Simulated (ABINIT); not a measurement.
**SnSe2 (P-3m1): a self-consistent loop beyond G0W0, cycle by cycle**

How far does self-consistency move the gap of SnSe2 (P-3m1)?

Calculated with ABINIT 10.8.3; LDA and many-body steps on it, plane waves.

**The experiments to reproduce.**

- Gap 1.21 ± 0.04 eV: quasiparticle gap from STS band edges on large flat area; scanning tunneling spectroscopy, log dI/dV edge fit; 77.6 K; bulk crystal (n-type SnSe2 region of partially converted crystal) (“Lateral heterostructures formed by thermally converting n-type SnSe2 to p-type SnSe”, 2018, arxiv:1804.01202).

- Gap 1 eV: indirect gap from optical absorption (approximate); optical absorption; bulk crystal (quoted in “Lateral heterostructures formed by thermally converting n-type SnSe2 to p-type SnSe”, 2018, arxiv:1804.01202).

- Gap 1.207 eV: direct band-edge excitonic transition; piezoreflectance; 300 K; bulk crystal (CVT-grown single crystal) (“Temperature Dependent Excitonic Transition Energy and Enhanced Electron-Phonon Coupling in Layered Ternary SnS2-xSex Semiconductors with Fully Tunable Stoichiometry”, 2021, pmc:8069899).

**1. Starting point**

Symmetry: P-3m1, No. 164, trigonal system. The conventional cell has a = 3.811 Å, b = 3.811 Å, c = 6.136 Å, α = 90.00°, β = 90.00°, γ = 120.00°. Nearest to Sn lie 6 Se at 2.68 Å. Nearest to Se lie 3 Sn at 2.68 Å. Farther neighbours and most contacts between anions are not listed.

The cell and positions come from the Crystallography Open Database and are kept as given unless a step says otherwise.

**2. Empty states on the mesh, 3×3×2 mesh, 154 bands**

This step: ABINIT 10.8.3; DFT, LDA, plane waves, norm-conserving pseudopotentials.

The sums over transitions need many empty states on a uniform mesh; this step solves for them.

run.abi reads:

```
acell 3*1.0 Angstrom
rprim 
  3.810999999987 0.000000000003 0.000000000000
  -1.905499999996 3.300422813810 0.000000000000
  0.000000000000 0.000000000000 6.136000000000
ntypat 2
znucl 50 34
natom 3
typat 1 2 2
xred 
  0.000000000000 0.000000000000 0.000000000000
  0.333333333333 0.666666666667 0.249000000000
  0.666666666667 0.333333333333 0.751000000000
pp_dirpath "pseudos"
pseudos "Sn.upf, Se.upf"
ecut 48
ngkpt 3 3 2
nshiftk 1
shiftk 0 0 0
kptopt 1
chksymbreak 0
iscf -2
irdden 1
istwfk *1
nband 154
nbdbuf 14
tolwfr 1e-09
nstep 60
prtvol 0
indata_prefix "in"
outdata_prefix "out"
tmpdata_prefix "tmp"
```

Started as:

```bash
$ OMP_NUM_THREADS=1 mpirun -n 4 abinit run.abi > log
```

Numbers of over 12 decimals in the logs are rounded to 6 here.

The program printed:

```text
.Version 10.8.3 of ABINIT. v10.8.2 released Aug 2026.

 Symmetries : space group P-3 m 1 (#164); Bravais hP (primitive hexag.)
[... echo of the input left out ...]
== DATASET  1 ==================================================================
-   mpi_nproc: 4, omp_nthreads: 1 (-1 if OMP is not activated)

--- !DatasetInfo
iteration_state: {dtset: 1, }
dimensions: {natom: 3, nkpt: 6, mband: 154, nsppol: 1, nspinor: 1, nspden: 1, mpw: 8305, }
cutoff_energies: {ecut:  48.0, pawecutdg:  -1.0, }
[...]
2.47497    2.48370    2.48370    2.55493    2.55493    2.57158    2.58365    2.61286
   2.61286    2.62247    2.62247    2.63451    2.64420    2.64420    2.67117    2.67742
   2.71202    2.75977
 prteigrs : prtvol=0 or 1, do not print more k-points.

== END DATASET(S) ==============================================================
================================================================================

 -outvars: echo values of variables after computation  --------
            nband         154
             nkpt           6
          spgroup         164
 [... the other variables as echoed above ...]

 Calculation completed.
```

Run time: 68 s. Hardware: 4 MPI ranks of Arm Neoverse V2, shared host; peak memory 0.45 GiB.

This step gave:

* gap: 0.8757 eV
* k of the valence top: 0, 0, 0
* k of the conduction bottom: 0, 0, 0
* least direct gap: 0.8757 eV
* k points computed: 6
* lowest point of the top converged band, above the valence top: 60.4030 eV

On this mesh the gap is 0.876 eV.

The density comes from a self-consistent run that is not shown.

**3. Screening, 3×3×2 mesh, 140 bands, screening to 106.1 eV**

The RPA dielectric matrix is built and inverted for each q.

This step: RPA screening on LDA, plane waves, norm-conserving pseudopotentials.

Edit run.abi of step 2 so:

```diff
@@ -21,10 +21,11 @@
 chksymbreak 0
-iscf -2
-irdden 1
 istwfk *1
-nband 154
-nbdbuf 14
-tolwfr 1e-09
-nstep 60
-prtvol 0
+occopt 1
+irdwfk 1
+optdriver 3
+nband 140
+ecuteps 3.9
+inclvkb 2
+awtr 1
+symchi 1
 indata_prefix "in"
```

The program printed:

```text
.Version 10.8.3 of ABINIT. v10.8.2 released Aug 2026.

 Symmetries : space group P-3 m 1 (#164); Bravais hP (primitive hexag.)
[... echo of the input left out ...]
== DATASET  1 ==================================================================
-   mpi_nproc: 4, omp_nthreads: 1 (-1 if OMP is not activated)

--- !DatasetInfo
iteration_state: {dtset: 1, }
dimensions: {natom: 3, nkpt: 6, mband: 140, nsppol: 1, nspinor: 1, nspden: 1, mpw: 8305, }
cutoff_energies: {ecut:  48.0, pawecutdg:  -1.0, }
electrons: {nelect:   7.00000000E+01, charge:   0.00000000E+00, occopt:   1.00000000E+00, tsmear:   1.00000000E-02, }

 SCREENING: Calculation of the susceptibility and dielectric matrices

 Based on a program developped by R.W. Godby, V. Olevano, G. Onida, and L. Reining.
 Incorporated in ABINIT by V. Olevano, G.-M. Rignanese, and M. Torrent.
.Using double precision arithmetic ; gwpc =  8

[... cell and pseudopotentials left out ...]
--------------------------------------------------------------------------------

 ==== K-mesh for the wavefunctions ====
 Number of points in the irreducible wedge :     6
[... list of points left out ...]
 Together with 12 symmetry operations and time-reversal symmetry
 yields    18 points in the full Brillouin Zone.

 ==== Q-mesh for the screening function ====
 Number of points in the irreducible wedge :     6
[... list of points left out ...]
 Together with 12 symmetry operations and time-reversal symmetry
 yields    18 points in the full Brillouin Zone.

 setmesh: FFT mesh size selected  =    25x   25x   48
          total number of points  =        30000

 vcoul_init : cutoff-mode = AUXILIARY_FUNCTION
 q-points for optical limit:   1
     1)      0.000010    0.000020    0.000030

- screening: taking advantage of time-reversal symmetry
- Maximum band index for partially occupied states nbvw = 35
- Remaining bands to be divided among processors   nbcw = 105
- Number of bands treated by each node ~26

 Number of electrons calculated from density =   70.0000; Expected =   70.0000
 average of density, n =  0.134403
 r_s =    1.2111
 omega_plasma =   35.3638 [eV]

 calculating chi0 at frequencies [eV] :
  1    0.000000E+00    0.000000E+00
  2    0.000000E+00    3.536384E+01

--------------------------------------------------------------------------------
  q-point number  1        q = ( 0.000000, 0.000000, 0.000000) [r.l.u.]
--------------------------------------------------------------------------------
[... chi0 elements left out ...]
 For q-point:  0.000010 0.000020 0.000030
  dielectric constant =  25.7477
  dielectric constant without local fields =  29.2126

  Average fulfillment of the sum rule on Im[epsilon] for q-point    1 :     38.23  [%]
[... wings left out ...]
  q-point number  2        q = ( 0.333333, 0.000000, 0.000000) [r.l.u.]
--------------------------------------------------------------------------------
[... chi0 elements left out ...]
  Average fulfillment of the sum rule on Im[epsilon] for q-point    2 :     41.03  [%]

 [... 4 further q-points ...]
```

Wall time 45 s (4 MPI ranks); peak memory 1.3 GiB.

This step gave:

```yaml
eps_infinity_with_local_fields_on_this_mesh_along_the_program_s_q_direction: 25.75
the_same_without_local_fields: 29.21
plasma_frequency: 35.36 eV
plane_waves_in_the_screening_matrix: 197
```

Local fields lower ε∞ by 12 %. On a Γ-centred mesh this coarse the value itself is usually too large, while a short band sum pulls it down.

**4. G0W0**

The self-energy is evaluated for the states that the input lists, and the levels follow from it, in one-shot runs by the linearised quasiparticle equation.

This step: G0W0 on LDA, plane waves, norm-conserving pseudopotentials.

Edit run.abi of step 3 so:

```diff
@@ -24,8 +24,17 @@
 irdwfk 1
-optdriver 3
+optdriver 4
 nband 140
+gwcalctyp 0
+ecutsigx 48
+symsigma 1
+nkptgw 2
+kptgw 
+  0.0000000000 0.0000000000 0.0000000000
+  0.0000000000 0.0000000000 0.5000000000
+bdgw 
+  33 37
+  34 37
 ecuteps 3.9
-inclvkb 2
-awtr 1
-symchi 1
+irdscr 1
+ppmodel 1
 indata_prefix "in"
```

The program printed:

```text
.Version 10.8.3 of ABINIT. v10.8.2 released Aug 2026.

 Symmetries : space group P-3 m 1 (#164); Bravais hP (primitive hexag.)
[... echo of the input left out ...]
== DATASET  1 ==================================================================
-   mpi_nproc: 4, omp_nthreads: 1 (-1 if OMP is not activated)

--- !DatasetInfo
iteration_state: {dtset: 1, }
dimensions: {natom: 3, nkpt: 6, mband: 140, nsppol: 1, nspinor: 1, nspden: 1, mpw: 8305, }
cutoff_energies: {ecut:  48.0, pawecutdg:  -1.0, }
electrons: {nelect:   7.00000000E+01, charge:   0.00000000E+00, occopt:   1.00000000E+00, tsmear:   1.00000000E-02, }

 SIGMA: Calculation of the GW corrections

 Based on a program developped by R.W. Godby, V. Olevano, G. Onida, and L. Reining.
 Incorporated in ABINIT by V. Olevano, G.-M. Rignanese, and M. Torrent.
.Using double precision arithmetic ; gwpc =  8

[... cell and pseudopotentials left out ...]
--------------------------------------------------------------------------------

 ==== K-mesh for the wavefunctions ====
 Number of points in the irreducible wedge :     6
[... list of points left out ...]
 Together with 12 symmetry operations and time-reversal symmetry
 yields    18 points in the full Brillouin Zone.

 ==== Q-mesh for screening function ====
 Number of points in the irreducible wedge :     6
[... list of points left out ...]
 Together with 12 symmetry operations and time-reversal symmetry
 yields    18 points in the full Brillouin Zone.

 vcoul_init : cutoff-mode = AUXILIARY_FUNCTION
 q-points for optical limit:   1
     1)      0.000010    0.000020    0.000030
 setmesh: FFT mesh size selected  =    40x   40x   75
          total number of points  =       120000

 Number of electrons calculated from density =   70.0000; Expected =   70.0000
 average of density, n =  0.134403
 r_s =    1.2111
 omega_plasma =   35.3638 [eV]

 === KS Band Gaps ===
  >>>> For spin  1
   Minimum direct gap =   0.8757 [eV], located at k-point      :   0.0000  0.0000  0.0000
   Fundamental gap    =   0.8757 [eV], Top of valence bands at :   0.0000  0.0000  0.0000
                                       Bottom of conduction at :   0.0000  0.0000  0.0000
 SIGMA fundamental parameters:
 PLASMON POLE MODEL  1
 number of plane-waves for SigmaX                 8305
 number of plane-waves for SigmaC and W            197
 number of plane-waves for wavefunctions          8305
 number of bands                                   140
 number of independent spin polarizations            1
 number of spinorial components                      1
 number of k-points in IBZ                           6
 number of q-points in IBZ                           6
 number of symmetry operations                      12
 number of k-points in BZ                           18
 number of q-points in BZ                           18
 number of frequencies for dSigma/dE                 9
 frequency step for dSigma/dE [eV]                0.25
 number of omega for Sigma on real axis              0
 max omega for Sigma on real axis  [eV]           0.00
 zcut for avoiding poles [eV]                     0.10

 EPSILON^-1 parameters (SCR file):
 dimension of the eps^-1 matrix on file            197
 dimension of the eps^-1 matrix used               197
 number of plane-waves for wavefunctions          8305
 number of bands                                   140
 number of q-points in IBZ                           6
 number of frequencies                               2
 number of real frequencies                          1
 number of imag frequencies                          1

 matrix elements of self-energy operator (all in [eV])

 Perturbative Calculation

--- !SelfEnergy_ee
iteration_state: {dtset: 1, }
kpoint     : [   0.000,    0.000,    0.000, ]
spin       : 1
KS_gap     :    0.876
QP_gap     :    1.543
Delta_QP_KS:    0.667
data: !SigmaeeData |
     Band     E0 <VxcDFT>   SigX SigC(E0)      Z dSigC/dE  Sig(E)    E-E0       E
       33   4.911 -15.017 -16.824   2.035   0.787  -0.270 -14.838   0.179   5.090
       34   4.911 -15.017 -16.824   2.035   0.787  -0.270 -14.838   0.179   5.090
       35   5.285 -15.102 -16.723   1.887   0.789  -0.267 -14.892   0.210   5.495
       36   6.161 -14.414 -10.110  -3.216   0.807  -0.239 -13.536   0.877   7.038
       37   8.096 -12.037  -7.116  -4.105   0.812  -0.232 -11.374   0.663   8.759

--- !SelfEnergy_ee
iteration_state: {dtset: 1, }
kpoint     : [   0.000,    0.000,    0.500, ]
spin       : 1
KS_gap     :    2.538
QP_gap     :    3.311
Delta_QP_KS:    0.773
data: !SigmaeeData |
     Band     E0 <VxcDFT>   SigX SigC(E0)      Z dSigC/dE  Sig(E)    E-E0       E
       34   5.067 -15.174 -16.929   2.002   0.788  -0.269 -14.980   0.195   5.262
       35   5.067 -15.174 -16.929   2.002   0.788  -0.269 -14.980   0.195   5.262
       36   7.605 -15.178 -10.540  -3.427   0.799  -0.251 -14.210   0.968   8.573
       37   8.046 -12.336  -7.409  -4.087   0.812  -0.231 -11.653   0.682   8.729

== END DATASET(S) ==============================================================
================================================================================

 -outvars: echo values of variables after computation  --------
           etotal      0.0000000000E+00
            nband         140
             nkpt           6
          spgroup         164
 [... the other variables as echoed above ...]

 Calculation completed.
```

Wall time 6.9 s (4 MPI ranks); peak memory 1.1 GiB; 27 s of CPU time.

Numbers from this step:

| Item | Value |
| --- | --- |
| G0W0 gap on the points computed | 1.543 eV |
| starting gap on the mesh | 0.8757 eV |
| k of the valence top | 0, 0, 0 |
| k of the conduction bottom | 0, 0, 0 |
| Z at the valence top | 0.789 |
| Z at the conduction bottom | 0.807 |
| least direct G0W0 gap on the computed points | 1.543 eV |

The gap on the mesh goes from 0.88 eV to 1.54 eV, a correction of +0.67 eV.

**5. evGW0, cycle 1**

This step: evGW0 on LDA, plane waves, norm-conserving pseudopotentials.

Edit run.abi of step 4 so:

```diff
@@ -26,12 +26,20 @@
 nband 140
-gwcalctyp 0
+gwcalctyp 10
 ecutsigx 48
 symsigma 1
-nkptgw 2
+nkptgw 6
 kptgw 
   0.0000000000 0.0000000000 0.0000000000
+  0.3333333333 0.0000000000 0.0000000000
+  0.3333333333 0.3333333333 0.0000000000
   0.0000000000 0.0000000000 0.5000000000
+  0.3333333333 0.0000000000 0.5000000000
+  0.3333333333 0.3333333333 0.5000000000
 bdgw 
-  33 37
-  34 37
+  30 39
+  30 39
+  30 39
+  30 39
+  30 39
+  30 39
 ecuteps 3.9
```

The program printed:

```text
.Version 10.8.3 of ABINIT. v10.8.2 released Aug 2026.

 Symmetries : space group P-3 m 1 (#164); Bravais hP (primitive hexag.)
[... echo of the input left out ...]
== DATASET  1 ==================================================================
-   mpi_nproc: 4, omp_nthreads: 1 (-1 if OMP is not activated)

--- !DatasetInfo
iteration_state: {dtset: 1, }
dimensions: {natom: 3, nkpt: 6, mband: 140, nsppol: 1, nspinor: 1, nspden: 1, mpw: 8305, }
cutoff_energies: {ecut:  48.0, pawecutdg:  -1.0, }
electrons: {nelect:   7.00000000E+01, charge:   0.00000000E+00, occopt:   1.00000000E+00, tsmear:   1.00000000E-02, }

 SIGMA: Calculation of the GW corrections

 Based on a program developped by R.W. Godby, V. Olevano, G. Onida, and L. Reining.
 Incorporated in ABINIT by V. Olevano, G.-M. Rignanese, and M. Torrent.
.Using double precision arithmetic ; gwpc =  8

[... cell and pseudopotentials left out ...]
--------------------------------------------------------------------------------

 ==== K-mesh for the wavefunctions ====
 Number of points in the irreducible wedge :     6
[... list of points left out ...]
 Together with 12 symmetry operations and time-reversal symmetry
 yields    18 points in the full Brillouin Zone.

 ==== Q-mesh for screening function ====
 Number of points in the irreducible wedge :     6
[... list of points left out ...]
 Together with 12 symmetry operations and time-reversal symmetry
 yields    18 points in the full Brillouin Zone.

 vcoul_init : cutoff-mode = AUXILIARY_FUNCTION
 q-points for optical limit:   1
     1)      0.000010    0.000020    0.000030
 setmesh: FFT mesh size selected  =    40x   40x   75
          total number of points  =       120000

 Number of electrons calculated from density =   70.0000; Expected =   70.0000
[...]
KS_gap     :    1.687
QP_gap     :    2.289
Delta_QP_KS:    0.602
data: !SigmaeeData |
     Band     E_DFT   <VxcDFT>   E(N-1)  <Hhartree>   SigX  SigC[E(N-1)]    Z     dSigC/dE  Sig[E(N)]  DeltaE  E(N)_pert E(N)_diago
[...]
--- !SelfEnergy_ee
iteration_state: {dtset: 1, }
kpoint     : [   0.333,    0.333,    0.500, ]
spin       : 1
KS_gap     :    2.807
QP_gap     :    3.620
Delta_QP_KS:    0.813
data: !SigmaeeData |
     Band     E_DFT   <VxcDFT>   E(N-1)  <Hhartree>   SigX  SigC[E(N-1)]    Z     dSigC/dE  Sig[E(N)]  DeltaE  E(N)_pert E(N)_diago
[...]
38     9.896   -11.821     9.896    21.717    -6.960    -4.089     0.810    -0.234   -11.195     0.626    10.522    10.669
       39    11.389   -11.961    11.389    23.350    -6.538    -4.562     0.800    -0.250   -11.273     0.688    12.077    12.250

 New Fermi energy :        2.351878E-01 Ha ,    6.399787E+00 eV

 === QP Band Gaps ===
  >>>> For spin  1
   Minimum direct gap =   1.6969 [eV], located at k-point      :   0.0000  0.0000  0.0000
   Fundamental gap    =   1.6969 [eV], Top of valence bands at :   0.0000  0.0000  0.0000
                                       Bottom of conduction at :   0.0000  0.0000  0.0000

 writing QP data on file : out_QPS

 Convergence of QP corrections
 >>>>> For spin  1 <<<<<
.  kptgw no:  1; Maximum DeltaE = (   0.000   0.000) for band index:  7
.  kptgw no:  2; Maximum DeltaE = (   0.000   0.000) for band index:  9
.  kptgw no:  3; Maximum DeltaE = (   0.021   0.000) for band index: 10
.  kptgw no:  4; Maximum DeltaE = (   0.663   0.000) for band index:  7
.  kptgw no:  5; Maximum DeltaE = (   0.022   0.001) for band index: 10
.  kptgw no:  6; Maximum DeltaE = (   0.981  -0.001) for band index:  7

== END DATASET(S) ==============================================================
================================================================================

 -outvars: echo values of variables after computation  --------
           etotal      0.0000000000E+00
            nband         140
             nkpt           6
          spgroup         164
 [... the other variables as echoed above ...]

 Calculation completed.
```

Wall time 42 s (4 MPI ranks); peak memory 1.6 GiB.

Numbers from this step:

- quasiparticle gap on the mesh: 1.697 eV
- gap of the density functional on the mesh: 0.8757 eV
- k of the valence top: 0, 0, 0
- k of the conduction bottom: 0, 0, 0
- Z at the valence top: 0.789
- Z at the conduction bottom: 0.807
- least direct quasiparticle gap on the computed points: 1.697 eV

Against G0W0 in ABINIT (3×3×2 mesh, 140 bands, screening to 106.1 eV, Godby-Needs plasmon pole), the gap moves by +0.154 eV. This first cycle still uses the starting levels; it takes the full correction, at all points of the mesh, and its linearised value is 1.543 eV.

**6. evGW0, cycle 2**

The corrected levels of the last cycle go back in.

Edit run.abi of step 5 so:

```diff
@@ -47,2 +47,3 @@
 ppmodel 1
+irdqps 1
 indata_prefix "in"
```

The program printed:

```text
.Version 10.8.3 of ABINIT. v10.8.2 released Aug 2026.

 Symmetries : space group P-3 m 1 (#164); Bravais hP (primitive hexag.)
[... echo of the input left out ...]
== DATASET  1 ==================================================================
-   mpi_nproc: 4, omp_nthreads: 1 (-1 if OMP is not activated)

--- !DatasetInfo
iteration_state: {dtset: 1, }
dimensions: {natom: 3, nkpt: 6, mband: 140, nsppol: 1, nspinor: 1, nspden: 1, mpw: 8305, }
cutoff_energies: {ecut:  48.0, pawecutdg:  -1.0, }
[...]
.  kptgw no:  4; Maximum DeltaE = (  -0.060  -0.000) for band index:  7
.  kptgw no:  5; Maximum DeltaE = (  -0.017   0.030) for band index: 10
.  kptgw no:  6; Maximum DeltaE = (  -0.123  -0.002) for band index:  7

== END DATASET(S) ==============================================================
================================================================================

 -outvars: echo values of variables after computation  --------
           etotal      0.0000000000E+00
            nband         140
             nkpt           6
          spgroup         164
 [... the other variables as echoed above ...]

 Calculation completed.
```

Run time: 42 s. Hardware: 4 MPI ranks; peak memory 1.6 GiB.

Numbers from this step:

```
quasiparticle gap on the mesh                         : 1.594 eV
gap of the density functional on the mesh             : 0.8757 eV
k of the valence top                                  : 0, 0, 0
k of the conduction bottom                            : 0, 0, 0
least direct quasiparticle gap on the computed points : 1.594 eV
```

Against the cycle before, the gap moves by −0.103 eV.

(Continued in part 2 of 3.)

[Paths, hosts, dates, memory and timing lines, banners, echoed tables and standing remarks are left out of the program output.]

[Logs are printed without paths, hosts, clocks, repeated set-up lines and the standing remarks that a program may print on its own settings, such as how far it seeks lower states.]

[Runs of the session that timed out or met a known fault of the program may be left out.]

[Hosts, paths, dates, database ids (printed as entryN), source tags and the programs' standing remarks are cut or masked in the printed files.]

[G0W0 gaps are taken among the corrected bands and points alone; a level outside them can change the order at an edge.]

[Where the unnamed code stands beside ABINIT at settings called matched, ABINIT's density can come from a denser mesh and the files from another edition; pairs whose starting gaps differed by over 0.03 eV were left out, so agreement reads better than it is.]
